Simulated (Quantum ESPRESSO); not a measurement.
# CdS (Hawleyite): functionals and potentials for phonons, part 2 of 4

Wanted: the same phonon run on CdS (Hawleyite) at several levels.

Quantum ESPRESSO 7.5; DFT LDA, scalar-relativistic, plane waves, GBRV ultrasoft pseudopotentials.

So far. Step 4 (Relaxing the cell and atoms): Little changed from the start: no atom moved by 0.005 Å and no cell edge by 0.1 %. Step 5 (Ground state): The cell stands at -0.021 GPa, close enough for phonons.

**6. Zone-centre response**

At q = 0 one unit cell holds all displacements; symmetry groups them into irreducible representations that are solved one by one. The response to a field gives ε∞ and the Born charges, which polar modes need.

ph.in reads:

```
phonons
&INPUTPH
  prefix = 'x'
  outdir = './tmp'
  fildyn = 'g.dyn'
  tr2_ph = 1.0d-18
  epsil  = .true.
/
0.000000000000 0.000000000000 0.000000000000
```

On the command line:

```console
OMP_NUM_THREADS=1 mpirun -n 4 ph.x -nk 4 -in ph.in > ph.out
```

What it wrote:

```text
[banners, grids, parts of the stress and lines that vanish by symmetry left out]
[banner, memory and clock lines left out]
Program PHONON v.7.5

     ./tmp/x.save/

     IMPORTANT: XC functional enforced from input :
     Exchange-correlation= PZ
                           (   1   1   0   0   0   0   0)
     Any further DFT definition will be discarded
     Please, verify this is what you really want

     G-vector sticks info

     Check: negative core charge=   -0.000002

     negative rho (up, down):  2.144E-02 0.000E+00
     Reading collected, re-writing distributed wavefunctions in ./tmp/

     Number and degeneracy of irreps per q-point
       N         xq(1)         xq(2)         xq(3)   N irreps
       1   0.000000000   0.000000000   0.000000000       2
        3   3

     Calculation of q =    0.0000000   0.0000000   0.0000000

     phonons

     bravais-lattice index     =            0
     lattice parameter (alat)  =       7.6994  a.u.
     unit-cell volume          =     322.7393 (a.u.)^3
     number of atoms/cell      =            2
     number of atomic types    =            2
     kinetic-energy cut-off    =      40.0000  Ry
     charge density cut-off    =     240.0000  Ry
     convergence threshold     =      1.0E-18
     beta                      =       0.7000
     number of iterations used =            4
     Exchange-correlation= PZ
                           (   1   1   0   0   0   0   0)

     celldm(1)=    7.69938  celldm(2)=    0.00000  celldm(3)=    0.00000
     celldm(4)=    0.00000  celldm(5)=    0.00000  celldm(6)=    0.00000

     crystal axes: (cart. coord. in units of alat)
               a(1) = ( -0.7071  0.0000  0.7071 )
               a(2) = (  0.0000  0.7071  0.7071 )
               a(3) = ( -0.7071  0.7071  0.0000 )

     reciprocal axes: (cart. coord. in units 2 pi/alat)
               b(1) = ( -0.7071 -0.7071  0.7071 )
               b(2) = (  0.7071  0.7071  0.7071 )
               b(3) = ( -0.7071  0.7071 -0.7071 )

     Atoms inside the unit cell:

     Cartesian axes

     site n.  atom      mass           positions (alat units)
        1  Cd    112.4140   tau(    1) = (    0.00000    0.00000    0.00000  )
        2  S      32.0600   tau(    2) = (   -0.35355    0.35355    0.35355  )

     Computing dynamical matrix for
                    q = (   0.0000000   0.0000000   0.0000000 )

     25 Sym.Ops. (with q -> -q+G )

     G cutoff =  360.3817  (  20179 G-vectors)     FFT grid: ( 40, 40, 40)
     G cutoff =  240.2545  (  11017 G-vectors)  smooth grid: ( 32, 32, 32)
     number of k points=    29
                       cart. coord. in units 2pi/alat
        k(    1) = (   0.0000000   0.0000000   0.0000000), wk =   0.0039062
        k(    2) = (  -0.0883883   0.0883883  -0.0883883), wk =   0.0312500
        k(    3) = (  -0.1767767   0.1767767  -0.1767767), wk =   0.0312500
        [... further k-points left out ...]

     PseudoPot. # 1 for Cd read from file:
     ./pseudo/Cd.upf
     Pseudo is Ultrasoft + core correction, Zval = 12.0
     Using radial grid of  889 points,  6 beta functions with:
                l(1) =   0
                l(2) =   0
                l(3) =   1
                l(4) =   1
                l(5) =   2
                l(6) =   2
     Q(r) pseudized with  6 coefficients,  rinner =    1.000   1.000   1.000
                                                       1.000   1.000

     PseudoPot. # 2 for S  read from file:
     ./pseudo/S.upf
     Pseudo is Ultrasoft + core correction, Zval =  6.0
     Using radial grid of  907 points,  6 beta functions with:
                l(1) =   0
                l(2) =   0
                l(3) =   1
                l(4) =   1
                l(5) =   2
                l(6) =   2
     Q(r) pseudized with  8 coefficients,  rinner =    1.300   1.300   1.300
                                                       1.300   1.300

     Mode symmetry, T_d (-43m)  point group:

     Electric field:
     Dielectric constant
     Born effective charges as d Force / d E

     Atomic displacements:
     There are    2 irreducible representations

     Representation     1      3 modes -  To be done

     Representation     2      3 modes -  To be done

     Alpha used in Ewald sum =   2.4000

     negative rho (up, down):  2.144E-02 0.000E+00

     Electric Fields Calculation

      iter #   1   av.it.:   8.4
      thresh= 1.000E-02 alpha_mix =  0.700 |ddv_scf|^2 =  1.944E-07

      iter #   2   av.it.:  16.7
      thresh= 4.409E-05 alpha_mix =  0.700 |ddv_scf|^2 =  1.737E-08

      iter #   3   av.it.:  16.1
      thresh= 1.318E-05 alpha_mix =  0.700 |ddv_scf|^2 =  2.006E-10

      iter #   4   av.it.:  16.4
      thresh= 1.416E-06 alpha_mix =  0.700 |ddv_scf|^2 =  7.793E-12

      iter #   5   av.it.:  16.3
      thresh= 2.792E-07 alpha_mix =  0.700 |ddv_scf|^2 =  5.639E-13

      iter #   6   av.it.:  16.3
      thresh= 7.509E-08 alpha_mix =  0.700 |ddv_scf|^2 =  3.309E-15

      iter #   7   av.it.:  16.5
      thresh= 5.753E-09 alpha_mix =  0.700 |ddv_scf|^2 =  7.233E-17

      iter #   8   av.it.:  16.7
      thresh= 8.504E-10 alpha_mix =  0.700 |ddv_scf|^2 =  3.711E-19

     End of electric fields calculation

          Dielectric constant in cartesian axis

          (       7.676866540       0.000000000      -0.000000000 )
          (       0.000000000       7.676866540      -0.000000000 )
          (      -0.000000000       0.000000000       7.676866540 )

          Effective charges (d Force / dE) in cartesian axis without acoustic sum rule applied (asr)

           atom    1  Cd    Mean Z*:        2.18226
      Ex  (        2.18226       -0.00000        0.00000 )
      Ey  (       -0.00000        2.18226        0.00000 )
      Ez  (       -0.00000       -0.00000        2.18226 )
           atom    2  S     Mean Z*:       -2.20129
      Ex  (       -2.20129       -0.00000        0.00000 )
      Ey  (        0.00000       -2.20129       -0.00000 )
      Ez  (       -0.00000       -0.00000       -2.20129 )

          Effective charges Sum: Mean:       -0.01903
             -0.01903        0.00000       -0.00000
             -0.00000       -0.01903       -0.00000
              0.00000       -0.00000       -0.01903

          Effective charges (d Force / dE) in cartesian axis with asr applied:
           atom    1  Cd    Mean Z*:        2.19178
      E*x (        2.19178       -0.00000        0.00000 )
      E*y (       -0.00000        2.19178        0.00000 )
      E*z (        0.00000        0.00000        2.19178 )
           atom    2  S     Mean Z*:       -2.19178
      E*x (       -2.19178        0.00000       -0.00000 )
      E*y (        0.00000       -2.19178       -0.00000 )
      E*z (       -0.00000       -0.00000       -2.19178 )

     Representation #   1 modes #   1   2   3

     Self-consistent Calculation

      iter #   1   av.it.:   7.1
      thresh= 1.000E-02 alpha_mix =  0.700 |ddv_scf|^2 =  1.721E-07

      iter #   2   av.it.:  17.0
      thresh= 4.148E-05 alpha_mix =  0.700 |ddv_scf|^2 =  2.158E-08

      iter #   3   av.it.:  16.6
      thresh= 1.469E-05 alpha_mix =  0.700 |ddv_scf|^2 =  2.209E-10

      iter #   4   av.it.:  16.9
      thresh= 1.486E-06 alpha_mix =  0.700 |ddv_scf|^2 =  6.766E-12

      iter #   5   av.it.:  16.8
      thresh= 2.601E-07 alpha_mix =  0.700 |ddv_scf|^2 =  1.891E-13

      iter #   6   av.it.:  16.9
      thresh= 4.349E-08 alpha_mix =  0.700 |ddv_scf|^2 =  8.108E-16

[...]
End of self-consistent calculation

     Convergence has been achieved

     Representation #   2 modes #   4   5   6

     Self-consistent Calculation

[...]
iter #   2   av.it.:  16.7
      thresh= 1.333E-04 alpha_mix =  0.700 |ddv_scf|^2 =  2.569E-07

      iter #   3   av.it.:  16.8
      thresh= 5.069E-05 alpha_mix =  0.700 |ddv_scf|^2 =  2.882E-10

      iter #   4   av.it.:  17.5
      thresh= 1.698E-06 alpha_mix =  0.700 |ddv_scf|^2 =  1.232E-11

      iter #   5   av.it.:  17.6
      thresh= 3.509E-07 alpha_mix =  0.700 |ddv_scf|^2 =  2.409E-13

      iter #   6   av.it.:  17.2
      thresh= 4.908E-08 alpha_mix =  0.700 |ddv_scf|^2 =  7.267E-16

      iter #   7   av.it.:  17.5
      thresh= 2.696E-09 alpha_mix =  0.700 |ddv_scf|^2 =  1.848E-17

      iter #   8   av.it.:  17.2
      thresh= 4.299E-10 alpha_mix =  0.700 |ddv_scf|^2 =  2.536E-19

     End of self-consistent calculation

     Convergence has been achieved

     Number of q in the star =    1
     List of q in the star:
          1   0.000000000   0.000000000   0.000000000

          Dielectric constant in cartesian axis

          (       7.676866540       0.000000000      -0.000000000 )
          (       0.000000000       7.676866540      -0.000000000 )
          (      -0.000000000       0.000000000       7.676866540 )

          Effective charges (d Force / dE) in cartesian axis without acoustic sum rule applied (asr)

           atom    1  Cd    Mean Z*:        2.18226
      Ex  (        2.18226       -0.00000        0.00000 )
      Ey  (       -0.00000        2.18226        0.00000 )
      Ez  (       -0.00000       -0.00000        2.18226 )
           atom    2  S     Mean Z*:       -2.20129
      Ex  (       -2.20129       -0.00000        0.00000 )
      Ey  (        0.00000       -2.20129       -0.00000 )
      Ez  (       -0.00000       -0.00000       -2.20129 )

          Effective charges Sum: Mean:       -0.01903
             -0.01903        0.00000       -0.00000
             -0.00000       -0.01903       -0.00000
              0.00000       -0.00000       -0.01903

          Effective charges (d Force / dE) in cartesian axis with asr applied:
           atom    1  Cd    Mean Z*:        2.19178
      E*x (        2.19178       -0.00000        0.00000 )
      E*y (       -0.00000        2.19178        0.00000 )
      E*z (        0.00000        0.00000        2.19178 )
           atom    2  S     Mean Z*:       -2.19178
      E*x (       -2.19178        0.00000       -0.00000 )
      E*y (        0.00000       -2.19178       -0.00000 )
      E*z (       -0.00000       -0.00000       -2.19178 )

     Diagonalizing the dynamical matrix

     q = (    0.000000000   0.000000000   0.000000000 )

 **************************************************************************
     freq (    1) =      -0.241877 [THz] =      -8.068164 [cm-1]
     freq (    2) =      -0.241877 [THz] =      -8.068164 [cm-1]
     freq (    3) =      -0.241877 [THz] =      -8.068164 [cm-1]
     freq (    4) =       7.349610 [THz] =     245.156617 [cm-1]
     freq (    5) =       7.349610 [THz] =     245.156617 [cm-1]
     freq (    6) =       7.349610 [THz] =     245.156617 [cm-1]
 **************************************************************************

     Mode symmetry, T_d (-43m)  point group:

     freq (   1-   3) =         -8.1  [cm-1]   --> T_2  G_15 P_4   I+R
     freq (   4-   6) =        245.2  [cm-1]   --> T_2  G_15 P_4   I+R
```

Run time: 69 s. Hardware: 4 MPI ranks of Arm Neoverse V1, shared host.

This step gave:

| Property | Result |
| --- | --- |
| miss of the charge sum rule | 0.01903 e |
| largest acoustic frequency at the zone centre before the sum rule | -8.07 cm⁻¹ |
| highest optical zone-centre mode (no LO-TO term) | 245.2 cm⁻¹ |
| lowest optical zone-centre mode | 245.2 cm⁻¹ |
| mean high-frequency dielectric constant | 7.677 |
| largest Born charge in size (third of the trace) | 2.201 e |

Born charge (rows field, columns displacement), before the sum rule (e), principal values of the symmetric part by kind of site:

```
atom  atoms with these values    low  middle   high   mean
 Cd1                        1   2.18    2.18   2.18   2.18
  S2                        1  -2.20   -2.20  -2.20  -2.20
```

In full for Cd1:

```
2.18 0.00 0.00
0.00 2.18 0.00
0.00 0.00 2.18
```

High-frequency dielectric tensor:

```
7.68 0.00 0.00
0.00 7.68 0.00
0.00 0.00 7.68
```

The acoustic modes at Γ come out as far as 8.1 cm⁻¹ from zero, where they should vanish, a small numerical error; the Born charges miss their sum rule by 0.019 e, which is good.

**7. Zone-centre analysis**

A rigid shift of the crystal must cost nothing, but grids and finite bases break this; the acoustic sum rule is imposed before the matrix is diagonalised again. With Born charges the intensities follow, and the static dielectric tensor.

dynmat.in reads:

```
&INPUT
  fildyn = 'g.dyn'
  asr    = 'simple'
  fileig = 'dynmat.eig'
  lperm  = .true.
/
```

On the command line:

```console
dynmat.x -in dynmat.in > dynmat.out
```

What it wrote:

```text
[banner, memory and clock lines left out]
Program DYNMAT v.7.5

     Reading Dynamical Matrix from file g.dyn
     ...Force constants read
     ...epsilon and Z* read
     A direction for q was not specified:TO-LO splitting will be absent

     Polarizability (A^3 units)
     multiply by 0.310018 for Clausius-Mossotti correction
        25.410786    0.000000   -0.000000
         0.000000   25.410786    0.000000
        -0.000000   -0.000000   25.410786

     IR activities are in (D/A)^2/amu units

# mode   [cm-1]    [THz]      IR
    1     -0.00   -0.0000    0.0000
    2     -0.00   -0.0000    0.0000
    3     -0.00   -0.0000    0.0000
    4    245.28    7.3534    4.4429
    5    245.28    7.3534    4.4429
    6    245.28    7.3534    4.4429

Electronic dielectric permittivity tensor (relative, adimensional)
         7.676867    0.000000   -0.000000
         0.000000    7.676867    0.000000
        -0.000000   -0.000000    7.676867

 ... with zone-center polar mode contributions
        10.970185    0.000000    0.000000
        -0.000000   10.970185   -0.000000
         0.000000   -0.000000   10.970185
```

It took 0.45 s on 1 thread.

This step gave:

```
highest optical zone-centre mode (no LO-TO term) : 245.3 cm⁻¹
lowest optical zone-centre mode                  : 245.3 cm⁻¹
mean static dielectric constant                  : 10.97
```

Unit eigenvectors of the mass-weighted matrix after the sum rule; no LO-TO term. Modes at Γ, with each element's share of the kinetic energy:

```
mode  frequency (cm⁻¹)  symmetry  Cd %  S %
   1               0.0  acoustic    78   22
   2               0.0  acoustic    78   22
   3               0.0  acoustic    78   22
   4             245.3        T2    22   78
   5             245.3        T2    22   78
   6             245.3        T2    22   78
```

Displacements in mode 5 (245.3 cm⁻¹), the largest set to 1:
```
Cd1  0.00  0.00 -0.29
S2   0.00  0.00  1.00
```

Degenerate modes summed, no LO-TO term. Infrared lines, with heights relative to the strongest:

```
position (cm⁻¹)  lines merged  label  IR intensity, relative
            245             3     T2                     100
```

Static dielectric tensor (ions relaxed, fixed cell):

```
10.97  0.00  0.00
 0.00 10.97  0.00
 0.00  0.00 10.97
```

The rule moves no optical mode by more than 0.2 cm⁻¹.

**8. Modes along a direction of q (1 0 0)**

A longitudinal polar mode sets up a macroscopic field that stiffens it; the term hangs on the direction from which q goes to zero.

dynmat.in reads:

```
&INPUT
  fildyn = 'g.dyn'
  asr    = 'simple'
  fileig = 'dynmat.eig'
  q(1)   = 1.0
  q(2)   = 0.0
  q(3)   = 0.0
/
```

On the command line:

```console
dynmat.x -in dynmat.in > dynmat.out
```

What it wrote:

```text
[banner, memory and clock lines left out]
Program DYNMAT v.7.5

     Reading Dynamical Matrix from file g.dyn
     ...Force constants read
     ...epsilon and Z* read

     Polarizability (A^3 units)
     multiply by 0.310018 for Clausius-Mossotti correction
        25.410786    0.000000   -0.000000
         0.000000   25.410786    0.000000
        -0.000000   -0.000000   25.410786

     IR activities are in (D/A)^2/amu units

# mode   [cm-1]    [THz]      IR
    1     -0.00   -0.0000    0.0000
    2     -0.00   -0.0000    0.0000
    3      0.00    0.0000    0.0000
    4    245.28    7.3534    4.4429
    5    245.28    7.3534    4.4429
    6    293.21    8.7902    4.4429
```

Elapsed: 0.45 s, on 1 thread.

Numbers from this step:

```yaml
highest_mode_moved_by_the_lo_to_term: 293.2 cm⁻¹
```

Zone-centre frequencies as printed; negative means imaginary. Modes:

```
mode  frequency (cm⁻¹)
   1                 0
   2                 0
   3                 0
   4             245.3
   5             245.3
   6             293.2
```

The field moves one mode, from 245 to 293 cm⁻¹; the others stay.

**9. Relaxation, PBE, GBRV ultrasoft**

The potential files change with the level, under the same file names as before.

This step: DFT PBE, scalar-relativistic, plane waves, GBRV ultrasoft pseudopotentials (Quantum ESPRESSO 7.5).

relax.in reads:

```
&CONTROL
  calculation   = 'vc-relax'
  prefix        = 'x'
  outdir        = './tmp'
  pseudo_dir    = './pseudo'
  tprnfor       = .true.
  tstress       = .true.
  forc_conv_thr = 2.0d-05
  etot_conv_thr = 1.0d-07
  nstep         = 40
/
&SYSTEM
  ibrav       = 0
  nat         = 2
  ntyp        = 2
  ecutwfc     = 48
  ecutrho     = 288.0
  occupations = 'fixed'
  nbnd        = 11
/
&ELECTRONS
  conv_thr         = 1.0d-11
  mixing_beta      = 0.7
  electron_maxstep = 100
/
&IONS
/
&CELL
  press_conv_thr = 0.2
/
ATOMIC_SPECIES
 Cd    112.4140  Cd.upf
 S      32.0600  S.upf
CELL_PARAMETERS angstrom
    -2.880990076    0.000000000    2.880990076
     0.000000000    2.880990076    2.880990076
    -2.880990076    2.880990076    0.000000000
ATOMIC_POSITIONS crystal
 Cd     0.000000000   0.000000000   0.000000000
 S      0.250000000   0.250000000   0.250000000
K_POINTS automatic
 8 8 8 0 0 0
```

On the command line:

```console
OMP_NUM_THREADS=1 mpirun -n 4 pw.x -nk 4 -in relax.in > relax.out
```

What it wrote:

```text
[banners, grids, parts of the stress and lines that vanish by symmetry left out]
[banner, memory and clock lines left out]
Program PWSCF v.7.5

[...]
kinetic-energy cutoff     =      48.0000  Ry
     charge density cutoff     =     288.0000  Ry
     scf convergence threshold =      1.0E-11
[...]
energy convergence thresh.=      1.0E-07
     force convergence thresh. =      2.0E-05
     press convergence thresh. =      2.0E-01
     Exchange-correlation=  SLA  PW   PBX  PBC
                           (   1   4   3   4   0   0   0)
[...]
24 Sym. Ops. (no inversion) found
[...]
number of k points=    29
[...]
End of self-consistent calculation
[...]
highest occupied, lowest unoccupied level (ev):     6.1154    7.3044
!    total energy              =    -138.91162246 Ry
[...]
convergence has been achieved in  11 iterations
[...]
kinetic-energy cutoff     =      48.0000  Ry
     charge density cutoff     =     288.0000  Ry
     scf convergence threshold =      1.0E-13
[...]
press convergence thresh. =      2.0E-01
     Exchange-correlation=  SLA  PW   PBX  PBC
                           (   1   4   3   4   0   0   0)
[...]
24 Sym. Ops. (no inversion) found
[...]
number of k points=    29
[...]
End of self-consistent calculation
[...]
highest occupied, lowest unoccupied level (ev):     4.9793    5.9824
!    total energy              =    -138.91718050 Ry
[...]
convergence has been achieved in  17 iterations
[...]
atom    1 type  1   force =     0.00000000    0.00000000   -0.00000000
     atom    2 type  2   force =    -0.00000000   -0.00000000    0.00000000
     Total force =     0.000000     Total SCF correction =     0.000000
[...]
total   stress  (Ry/bohr**3)                   (kbar)     P=       -1.73
[...]
XML data file, charge density, pseudopotentials, collected wavefunctions
```

Run time: 37 s. Hardware: 4 MPI ranks; 2.5 min of CPU time.

Step by step:

```
step  energy less that of the first step (eV)  largest force (eV/Å)  pressure (GPa)  volume (Å³)
   1                                   0.0000                0.0000            5.64        47.83
   2                                  -0.0398                0.0000            3.59        49.21
   3                                  -0.0649                0.0000            1.62        50.77
   4                                  -0.0722                0.0000            0.14        52.13
   5                                  -0.0722                0.0000            0.01        52.26
   6                                  -0.0722                0.0000            0.00        52.27
   7                                  -0.0756                0.0000           -0.17        52.27
```

```
conventional cell, symmetrised  before  after  change
                         a (Å)   5.762  5.935  +3.0 %
                         b (Å)   5.762  5.935  +3.0 %
                         c (Å)   5.762  5.935  +3.0 %
              volume (Å³/atom)   23.91  26.13  +9.3 %
```

Final coordinates:

```cif
data_structure
_symmetry_space_group_name_H-M 'P 1'
_symmetry_Int_Tables_number 1
_cell_length_a 4.1968
_cell_length_b 4.1968
_cell_length_c 4.1968
_cell_angle_alpha 60.000
_cell_angle_beta 60.000
_cell_angle_gamma 60.000
_cell_volume 52.27
loop_
_atom_site_label
_atom_site_type_symbol
_atom_site_fract_x
_atom_site_fract_y
_atom_site_fract_z
_atom_site_occupancy
Cd1 Cd 0.00000 0.00000 0.00000 1
S2 S 0.25000 0.25000 0.25000 1
```

Read from the output:

- volume per atom: 26.13 Å³
- pressure: -0.1730 GPa
- gap on the k-mesh: 1.003 eV

The volume changes by +9.3 % from the cell with which this run began.

(Part 2 of 4 ends here.)

[Host names and launcher messages were left out of these logs when they were recorded.]

[Logs are printed without paths, hosts, clocks, repeated set-up lines and the standing remarks that a program may print on its own settings, such as how far it seeks lower states.]

[Hosts, paths, dates, database ids (printed as entryN), source tags and the programs' standing remarks are cut or masked in the printed files.]
